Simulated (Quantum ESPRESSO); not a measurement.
# How the functional moves the magnetism of CoTe, part 2 of 3

Aim: see how far moments and order energies of CoTe move with the functional, and what each rung costs.

Quantum ESPRESSO 7.5; LDA with U = 3.5 eV on Co d (ortho-atomic projectors); plane waves with GBRV 1.5 LDA potentials, no spin-orbit coupling (settings of the first rung).

So far, largest spin moment in the atom's sphere (μB): step 2 (rung 1, start ferro ++, LDA GBRV, Quantum ESPRESSO) 1.37; step 3 (rung 1, start antiferro +-, LDA GBRV, Quantum ESPRESSO) 1.23; step 4 (rung 2, start ferro ++, PBEsol GBRV, Quantum ESPRESSO) 1.43; step 5 (rung 2, start antiferro +-, PBEsol GBRV, Quantum ESPRESSO) 1.36.

The database entry behind the starting cell differs from later determinations by our own check (0.1 to 0.3 % short, probably kX units), so it need not match the best structure at ambient conditions.

## (6) Rung 3, start ferro ++

Level of this step: PBE with U = 3.5 eV on Co d (ortho-atomic projectors); plane waves with GBRV 1.5 PBE potentials, no spin-orbit coupling (Quantum ESPRESSO).

pw.in

```
&CONTROL
  calculation = 'scf'
  prefix = 'pwscf'
  outdir = './tmp'
  pseudo_dir = './pseudo'
  disk_io = 'nowf'
  tprnfor = .true.
  tstress = .true.
/
&SYSTEM
  ibrav = 0
  nat = 4
  ntyp = 2
  ecutwfc = 40
  ecutrho = 280
  nbnd = 35
  occupations = 'smearing'
  smearing = 'fd'
  degauss = 0.00999582
  nspin = 2
  starting_magnetization(1) = 0.1765
  starting_magnetization(2) = 0
/
&ELECTRONS
  conv_thr = 8d-09
  electron_maxstep = 150
  mixing_beta = 0.3
/
ATOMIC_SPECIES
Co     58.9332 co_pbe_v1.2.uspp.F.UPF
Te    127.6000 te_pbe_v1.uspp.F.UPF
CELL_PARAMETERS bohr
   7.3434757203    0.0000000000    0.0000000000
  -3.6717378601    6.3596365258    0.0000000000
   0.0000000000    0.0000000000   10.1289320280
ATOMIC_POSITIONS crystal
Co      0.0000000000    0.0000000000    0.0000000000
Co      0.0000000000    0.0000000000    0.5000000000
Te      0.3333333333    0.6666666667    0.2500000000
Te      0.6666666667    0.3333333333    0.7500000000
K_POINTS automatic
6 6 6 0 0 0
HUBBARD {ortho-atomic}
U Co-3d 3.5000
```

Launch:

```
OMP_NUM_THREADS=1 mpirun -n 2 pw.x -nk 2 -in pw.in > pw.out
```

What it wrote:

```text
     [... lines left out ...]
Program PWSCF v.7.5 starts
     [... lines left out ...]
     number of atoms/cell      =            4
     [... lines left out ...]
     number of electrons       =        46.00
     number of Kohn-Sham states=           35
     kinetic-energy cutoff     =      40.0000  Ry
     charge density cutoff     =     280.0000  Ry
     scf convergence threshold =      8.0E-09
     [... lines left out ...]
     24 Sym. Ops., with inversion, found (12 have fractional translation)
     [... lines left out ...]
     number of k points=    28  Fermi-Dirac smearing, width (Ry)=  0.0100
     [... lines left out ...]
     iteration # 19     ecut=    40.00 Ry     beta= 0.30
     [... lines left out ...]
     Magnetic moment per site  (integrated on atomic sphere of radius R)
     atom   1 (R=0.277)  charge= 15.9167  magn=  1.4332
     atom   2 (R=0.277)  charge= 15.9167  magn=  1.4332
     atom   3 (R=0.277)  charge=  2.9588  magn= -0.1333
     atom   4 (R=0.277)  charge=  2.9588  magn= -0.1333
     [... lines left out ...]
     Tr[ns(  1)] (up, down, total) =   4.66862  3.21830  7.88692
     [... lines left out ...]
     Tr[ns(  2)] (up, down, total) =   4.66862  3.21830  7.88692
     [... lines left out ...]
     the Fermi energy is    12.8862 ev
!    total energy              =    -649.67873214 Ry
     estimated scf accuracy    <          2.5E-09 Ry
     smearing contrib. (-TS)   =      -0.00715375 Ry
     [... lines left out ...]
     total magnetization       =     2.39 Bohr mag/cell
     absolute magnetization    =     3.39 Bohr mag/cell
     convergence has been achieved in  19 iterations
     [... lines left out ...]
     Total force =     0.000000     Total SCF correction =     0.000000
     [... lines left out ...]
          total   stress  (Ry/bohr**3)                   (kbar)     P=      147.38
     [... lines left out ...]
```

Wall time 75 s (2 MPI ranks of Arm Neoverse V1, shared host); peak memory 0.29 GiB; 2.5 min of CPU time.

Read from the output:

| Property | Result |
| --- | --- |
| magnetization | 2.388 μB |
| final state | ferromagnetic |
| largest moment | 1.433 μB |

## (7) Rung 3, start antiferro +-

pw.in

```
&CONTROL
  calculation = 'scf'
  prefix = 'pwscf'
  outdir = './tmp'
  pseudo_dir = './pseudo'
  disk_io = 'nowf'
  tprnfor = .true.
  tstress = .true.
/
&SYSTEM
  ibrav = 0
  nat = 4
  ntyp = 3
  ecutwfc = 40
  ecutrho = 280
  nbnd = 32
  occupations = 'smearing'
  smearing = 'fd'
  degauss = 0.00999582
  nspin = 2
  starting_magnetization(1) = 0.1765
  starting_magnetization(2) = -0.1765
  starting_magnetization(3) = 0
/
&ELECTRONS
  conv_thr = 8d-09
  electron_maxstep = 150
  mixing_beta = 0.3
/
ATOMIC_SPECIES
Co1    58.9332 co_pbe_v1.2.uspp.F.UPF
Co2    58.9332 co_pbe_v1.2.uspp.F.UPF
Te    127.6000 te_pbe_v1.uspp.F.UPF
CELL_PARAMETERS bohr
   7.3434757203    0.0000000000    0.0000000000
  -3.6717378601    6.3596365258    0.0000000000
   0.0000000000    0.0000000000   10.1289320280
ATOMIC_POSITIONS crystal
Co1     0.0000000000    0.0000000000    0.0000000000
Co2     0.0000000000    0.0000000000    0.5000000000
Te      0.3333333333    0.6666666667    0.2500000000
Te      0.6666666667    0.3333333333    0.7500000000
K_POINTS automatic
6 6 6 0 0 0
HUBBARD {ortho-atomic}
U Co1-3d 3.5000
U Co2-3d 3.5000
```

What it wrote:

```text
     [... lines left out ...]
Program PWSCF v.7.5 starts
     [... lines left out ...]
     number of atoms/cell      =            4
     [... lines left out ...]
     number of electrons       =        46.00
     number of Kohn-Sham states=           32
     kinetic-energy cutoff     =      40.0000  Ry
     charge density cutoff     =     280.0000  Ry
     scf convergence threshold =      8.0E-09
     [... lines left out ...]
     12 Sym. Ops., with inversion, found
     [... lines left out ...]
     number of k points=    34  Fermi-Dirac smearing, width (Ry)=  0.0100
     [... lines left out ...]
     iteration # 20     ecut=    40.00 Ry     beta= 0.30
     [... lines left out ...]
     Magnetic moment per site  (integrated on atomic sphere of radius R)
     atom   1 (R=0.277)  charge= 15.9248  magn=  1.3953
     atom   2 (R=0.277)  charge= 15.9248  magn= -1.3957
     atom   3 (R=0.277)  charge=  2.9481  magn= -0.0000
     atom   4 (R=0.277)  charge=  2.9481  magn= -0.0000
     [... lines left out ...]
     Tr[ns(  1)] (up, down, total) =   4.65629  3.25255  7.90885
     [... lines left out ...]
     Tr[ns(  2)] (up, down, total) =   3.25238  4.65644  7.90882
     [... lines left out ...]
     the Fermi energy is    12.7542 ev
!    total energy              =    -649.64855300 Ry
     estimated scf accuracy    <          4.8E-09 Ry
     smearing contrib. (-TS)   =      -0.01256029 Ry
     [... lines left out ...]
     total magnetization       =    -0.00 Bohr mag/cell
     absolute magnetization    =     3.13 Bohr mag/cell
     convergence has been achieved in  20 iterations
     [... lines left out ...]
     Total force =     0.000013     Total SCF correction =     0.000023
     [... lines left out ...]
          total   stress  (Ry/bohr**3)                   (kbar)     P=      132.69
     [... lines left out ...]
```

The job ended after 88 s (2 MPI ranks; peak memory 0.4 GiB; 2.9 min of CPU time).

Read from the output:

```yaml
magnetization: 0 μB
final_state: antiferromagnetic
largest_moment: 1.396 μB
```

## (8) Rung 4, start ferro ++

pw.in

```
&CONTROL
  calculation = 'scf'
  prefix = 'pwscf'
  outdir = './tmp'
  pseudo_dir = './pseudo'
  disk_io = 'nowf'
  tprnfor = .true.
  tstress = .true.
/
&SYSTEM
  ibrav = 0
  nat = 4
  ntyp = 2
  ecutwfc = 40
  ecutrho = 280
  nbnd = 35
  input_dft = 'wc'
  occupations = 'smearing'
  smearing = 'fd'
  degauss = 0.00999582
  nspin = 2
  starting_magnetization(1) = 0.1765
  starting_magnetization(2) = 0
/
&ELECTRONS
  conv_thr = 8d-09
  electron_maxstep = 150
  mixing_beta = 0.3
/
ATOMIC_SPECIES
Co     58.9332 co_pbe_v1.2.uspp.F.UPF
Te    127.6000 te_pbe_v1.uspp.F.UPF
CELL_PARAMETERS bohr
   7.3434757203    0.0000000000    0.0000000000
  -3.6717378601    6.3596365258    0.0000000000
   0.0000000000    0.0000000000   10.1289320280
ATOMIC_POSITIONS crystal
Co      0.0000000000    0.0000000000    0.0000000000
Co      0.0000000000    0.0000000000    0.5000000000
Te      0.3333333333    0.6666666667    0.2500000000
Te      0.6666666667    0.3333333333    0.7500000000
K_POINTS automatic
6 6 6 0 0 0
HUBBARD {ortho-atomic}
U Co-3d 3.5000
```

What it wrote:

```text
     [... lines left out ...]
Program PWSCF v.7.5 starts
     [... lines left out ...]
     number of atoms/cell      =            4
     [... lines left out ...]
     number of electrons       =        46.00
     number of Kohn-Sham states=           35
     kinetic-energy cutoff     =      40.0000  Ry
     charge density cutoff     =     280.0000  Ry
     scf convergence threshold =      8.0E-09
     [... lines left out ...]
     24 Sym. Ops., with inversion, found (12 have fractional translation)
     [... lines left out ...]
     number of k points=    28  Fermi-Dirac smearing, width (Ry)=  0.0100
     [... lines left out ...]
     iteration # 20     ecut=    40.00 Ry     beta= 0.30
     [... lines left out ...]
     Magnetic moment per site  (integrated on atomic sphere of radius R)
     atom   1 (R=0.277)  charge= 15.9231  magn=  1.4245
     atom   2 (R=0.277)  charge= 15.9231  magn=  1.4245
     atom   3 (R=0.277)  charge=  2.9453  magn= -0.1230
     atom   4 (R=0.277)  charge=  2.9453  magn= -0.1230
     [... lines left out ...]
     Tr[ns(  1)] (up, down, total) =   4.66495  3.22557  7.89052
     [... lines left out ...]
     Tr[ns(  2)] (up, down, total) =   4.66495  3.22557  7.89052
     [... lines left out ...]
     the Fermi energy is    12.7602 ev
!    total energy              =    -649.31355811 Ry
     estimated scf accuracy    <          2.0E-09 Ry
     smearing contrib. (-TS)   =      -0.00730450 Ry
     [... lines left out ...]
     total magnetization       =     2.40 Bohr mag/cell
     absolute magnetization    =     3.33 Bohr mag/cell
     convergence has been achieved in  20 iterations
     [... lines left out ...]
     Total force =     0.000000     Total SCF correction =     0.000000
     [... lines left out ...]
          total   stress  (Ry/bohr**3)                   (kbar)     P=       93.46
     [... lines left out ...]
```

It took 77 s on 2 MPI ranks; peak memory 0.29 GiB.

This step gave:

```
magnetization  : 2.405 μB
final state    : ferromagnetic
largest moment : 1.425 μB
```

## (9) Rung 4, start antiferro +-

Changes to pw.in since step 8:

```diff
@@ -12,6 +12,6 @@
   nat = 4
-  ntyp = 2
+  ntyp = 3
   ecutwfc = 40
   ecutrho = 280
-  nbnd = 35
+  nbnd = 32
   input_dft = 'wc'
@@ -22,3 +22,4 @@
   starting_magnetization(1) = 0.1765
-  starting_magnetization(2) = 0
+  starting_magnetization(2) = -0.1765
+  starting_magnetization(3) = 0
 /
@@ -30,3 +31,4 @@
 ATOMIC_SPECIES
-Co     58.9332 co_pbe_v1.2.uspp.F.UPF
+Co1    58.9332 co_pbe_v1.2.uspp.F.UPF
+Co2    58.9332 co_pbe_v1.2.uspp.F.UPF
 Te    127.6000 te_pbe_v1.uspp.F.UPF
@@ -37,4 +39,4 @@
 ATOMIC_POSITIONS crystal
-Co      0.0000000000    0.0000000000    0.0000000000
-Co      0.0000000000    0.0000000000    0.5000000000
+Co1     0.0000000000    0.0000000000    0.0000000000
+Co2     0.0000000000    0.0000000000    0.5000000000
 Te      0.3333333333    0.6666666667    0.2500000000
@@ -44,2 +46,3 @@
 HUBBARD {ortho-atomic}
-U Co-3d 3.5000
+U Co1-3d 3.5000
+U Co2-3d 3.5000
```

What it wrote:

```text
     [... lines left out ...]
Program PWSCF v.7.5 starts
     [... lines left out ...]
     number of atoms/cell      =            4
     [... lines left out ...]
     number of electrons       =        46.00
     number of Kohn-Sham states=           32
     kinetic-energy cutoff     =      40.0000  Ry
     charge density cutoff     =     280.0000  Ry
     scf convergence threshold =      8.0E-09
     [... lines left out ...]
     12 Sym. Ops., with inversion, found
     [... lines left out ...]
     number of k points=    34  Fermi-Dirac smearing, width (Ry)=  0.0100
     [... lines left out ...]
     iteration # 21     ecut=    40.00 Ry     beta= 0.30
     [... lines left out ...]
     Magnetic moment per site  (integrated on atomic sphere of radius R)
     atom   1 (R=0.277)  charge= 15.9337  magn=  1.3631
     atom   2 (R=0.277)  charge= 15.9337  magn= -1.3628
     atom   3 (R=0.277)  charge=  2.9333  magn=  0.0000
     atom   4 (R=0.277)  charge=  2.9333  magn=  0.0000
     [... lines left out ...]
     Tr[ns(  1)] (up, down, total) =   4.64416  3.27440  7.91856
     [... lines left out ...]
     Tr[ns(  2)] (up, down, total) =   3.27458  4.64402  7.91860
     [... lines left out ...]
     the Fermi energy is    12.6204 ev
!    total energy              =    -649.28519595 Ry
     estimated scf accuracy    <          3.9E-09 Ry
     smearing contrib. (-TS)   =      -0.01273754 Ry
     [... lines left out ...]
     total magnetization       =     0.00 Bohr mag/cell
     absolute magnetization    =     3.06 Bohr mag/cell
     convergence has been achieved in  21 iterations
     [... lines left out ...]
     Total force =     0.000016     Total SCF correction =     0.000008
     [... lines left out ...]
          total   stress  (Ry/bohr**3)                   (kbar)     P=       75.25
     [... lines left out ...]
```

Run time: 91 s. Hardware: 2 MPI ranks; peak memory 0.4 GiB; 3 min of CPU time.

Read from the output:

```yaml
magnetization: 0 μB
final_state: antiferromagnetic
largest_moment: 1.363 μB
```

## (10) Rung 5, start ferro ++

pw.in

```
&CONTROL
  calculation = 'scf'
  prefix = 'pwscf'
  outdir = './tmp'
  pseudo_dir = './pseudo'
  disk_io = 'nowf'
  tprnfor = .true.
  tstress = .true.
/
&SYSTEM
  ibrav = 0
  nat = 4
  ntyp = 2
  ecutwfc = 40
  ecutrho = 280
  nbnd = 35
  input_dft = 'revpbe'
  occupations = 'smearing'
  smearing = 'fd'
  degauss = 0.00999582
  nspin = 2
  starting_magnetization(1) = 0.1765
  starting_magnetization(2) = 0
/
&ELECTRONS
  conv_thr = 8d-09
  electron_maxstep = 150
  mixing_beta = 0.3
/
ATOMIC_SPECIES
Co     58.9332 co_pbe_v1.2.uspp.F.UPF
Te    127.6000 te_pbe_v1.uspp.F.UPF
CELL_PARAMETERS bohr
   7.3434757203    0.0000000000    0.0000000000
  -3.6717378601    6.3596365258    0.0000000000
   0.0000000000    0.0000000000   10.1289320280
ATOMIC_POSITIONS crystal
Co      0.0000000000    0.0000000000    0.0000000000
Co      0.0000000000    0.0000000000    0.5000000000
Te      0.3333333333    0.6666666667    0.2500000000
Te      0.6666666667    0.3333333333    0.7500000000
K_POINTS automatic
6 6 6 0 0 0
HUBBARD {ortho-atomic}
U Co-3d 3.5000
```

What it wrote:

```text
     [... lines left out ...]
Program PWSCF v.7.5 starts
     [... lines left out ...]
     number of atoms/cell      =            4
     [... lines left out ...]
     number of electrons       =        46.00
     number of Kohn-Sham states=           35
     kinetic-energy cutoff     =      40.0000  Ry
     charge density cutoff     =     280.0000  Ry
     scf convergence threshold =      8.0E-09
     [... lines left out ...]
     24 Sym. Ops., with inversion, found (12 have fractional translation)
     [... lines left out ...]
     number of k points=    28  Fermi-Dirac smearing, width (Ry)=  0.0100
     [... lines left out ...]
     iteration # 19     ecut=    40.00 Ry     beta= 0.30
     [... lines left out ...]
     Magnetic moment per site  (integrated on atomic sphere of radius R)
     atom   1 (R=0.277)  charge= 15.9107  magn=  1.4415
     atom   2 (R=0.277)  charge= 15.9107  magn=  1.4415
     atom   3 (R=0.277)  charge=  2.9653  magn= -0.1387
     atom   4 (R=0.277)  charge=  2.9653  magn= -0.1387
     [... lines left out ...]
     Tr[ns(  1)] (up, down, total) =   4.67111  3.21188  7.88298
     [... lines left out ...]
     Tr[ns(  2)] (up, down, total) =   4.67111  3.21188  7.88298
     [... lines left out ...]
     the Fermi energy is    12.9400 ev
!    total energy              =    -649.79955394 Ry
     estimated scf accuracy    <          1.1E-09 Ry
     smearing contrib. (-TS)   =      -0.00713221 Ry
     [... lines left out ...]
     total magnetization       =     2.39 Bohr mag/cell
     absolute magnetization    =     3.42 Bohr mag/cell
     convergence has been achieved in  19 iterations
     [... lines left out ...]
     Total force =     0.000000     Total SCF correction =     0.000000
     [... lines left out ...]
          total   stress  (Ry/bohr**3)                   (kbar)     P=      170.54
     [... lines left out ...]
```

The job ended after 75 s (2 MPI ranks; peak memory 0.38 GiB; 2.5 min of CPU time).

Numbers from this step:

```yaml
magnetization: 2.387 μB
final_state: ferromagnetic
largest_moment: 1.442 μB
```

## (11) Rung 5, start antiferro +-

Changes to pw.in since step 10:

```diff
@@ -12,6 +12,6 @@
   nat = 4
-  ntyp = 2
+  ntyp = 3
   ecutwfc = 40
   ecutrho = 280
-  nbnd = 35
+  nbnd = 32
   input_dft = 'revpbe'
@@ -22,3 +22,4 @@
   starting_magnetization(1) = 0.1765
-  starting_magnetization(2) = 0
+  starting_magnetization(2) = -0.1765
+  starting_magnetization(3) = 0
 /
@@ -30,3 +31,4 @@
 ATOMIC_SPECIES
-Co     58.9332 co_pbe_v1.2.uspp.F.UPF
+Co1    58.9332 co_pbe_v1.2.uspp.F.UPF
+Co2    58.9332 co_pbe_v1.2.uspp.F.UPF
 Te    127.6000 te_pbe_v1.uspp.F.UPF
@@ -37,4 +39,4 @@
 ATOMIC_POSITIONS crystal
-Co      0.0000000000    0.0000000000    0.0000000000
-Co      0.0000000000    0.0000000000    0.5000000000
+Co1     0.0000000000    0.0000000000    0.0000000000
+Co2     0.0000000000    0.0000000000    0.5000000000
 Te      0.3333333333    0.6666666667    0.2500000000
@@ -44,2 +46,3 @@
 HUBBARD {ortho-atomic}
-U Co-3d 3.5000
+U Co1-3d 3.5000
+U Co2-3d 3.5000
```

What it wrote:

```text
     [... lines left out ...]
Program PWSCF v.7.5 starts
     [... lines left out ...]
     number of atoms/cell      =            4
     [... lines left out ...]
     number of electrons       =        46.00
     number of Kohn-Sham states=           32
     kinetic-energy cutoff     =      40.0000  Ry
     charge density cutoff     =     280.0000  Ry
     scf convergence threshold =      8.0E-09
     [... lines left out ...]
     12 Sym. Ops., with inversion, found
     [... lines left out ...]
     number of k points=    34  Fermi-Dirac smearing, width (Ry)=  0.0100
     [... lines left out ...]
     iteration # 21     ecut=    40.00 Ry     beta= 0.30
     [... lines left out ...]
     Magnetic moment per site  (integrated on atomic sphere of radius R)
     atom   1 (R=0.277)  charge= 15.9177  magn=  1.4162
     atom   2 (R=0.277)  charge= 15.9176  magn= -1.4161
     atom   3 (R=0.277)  charge=  2.9553  magn= -0.0000
     atom   4 (R=0.277)  charge=  2.9553  magn= -0.0000
     [... lines left out ...]
     Tr[ns(  1)] (up, down, total) =   4.66324  3.23838  7.90162
     [... lines left out ...]
     Tr[ns(  2)] (up, down, total) =   3.23846  4.66317  7.90162
     [... lines left out ...]
     the Fermi energy is    12.8133 ev
!    total energy              =    -649.76852332 Ry
     estimated scf accuracy    <          4.1E-09 Ry
     smearing contrib. (-TS)   =      -0.01249126 Ry
     [... lines left out ...]
     total magnetization       =     0.00 Bohr mag/cell
     absolute magnetization    =     3.18 Bohr mag/cell
     convergence has been achieved in  21 iterations
     [... lines left out ...]
     Total force =     0.000008     Total SCF correction =     0.000042
     [... lines left out ...]
          total   stress  (Ry/bohr**3)                   (kbar)     P=      158.33
     [... lines left out ...]
```

It took 93 s on 2 MPI ranks; peak memory 0.4 GiB; 3.1 min of CPU time.

Numbers from this step:

```yaml
magnetization: 0 μB
final_state: antiferromagnetic
largest_moment: 1.416 μB
```

[end of part 2 of 3]

[Logs and program files are shortened in this print: banners, set-up blocks, solver, clock and traceback lines can be left out without a mark of their own.]

[Logs are printed without paths, hosts, clocks, repeated set-up lines and the standing remarks that a program may print on its own settings, such as how far it seeks lower states.]

[Hosts, paths, dates, database ids (printed as entryN), source tags and the programs' standing remarks are cut or masked in the printed files.]

[Where a cell is said to come from a database of computed structures, the database is the Materials Project.]
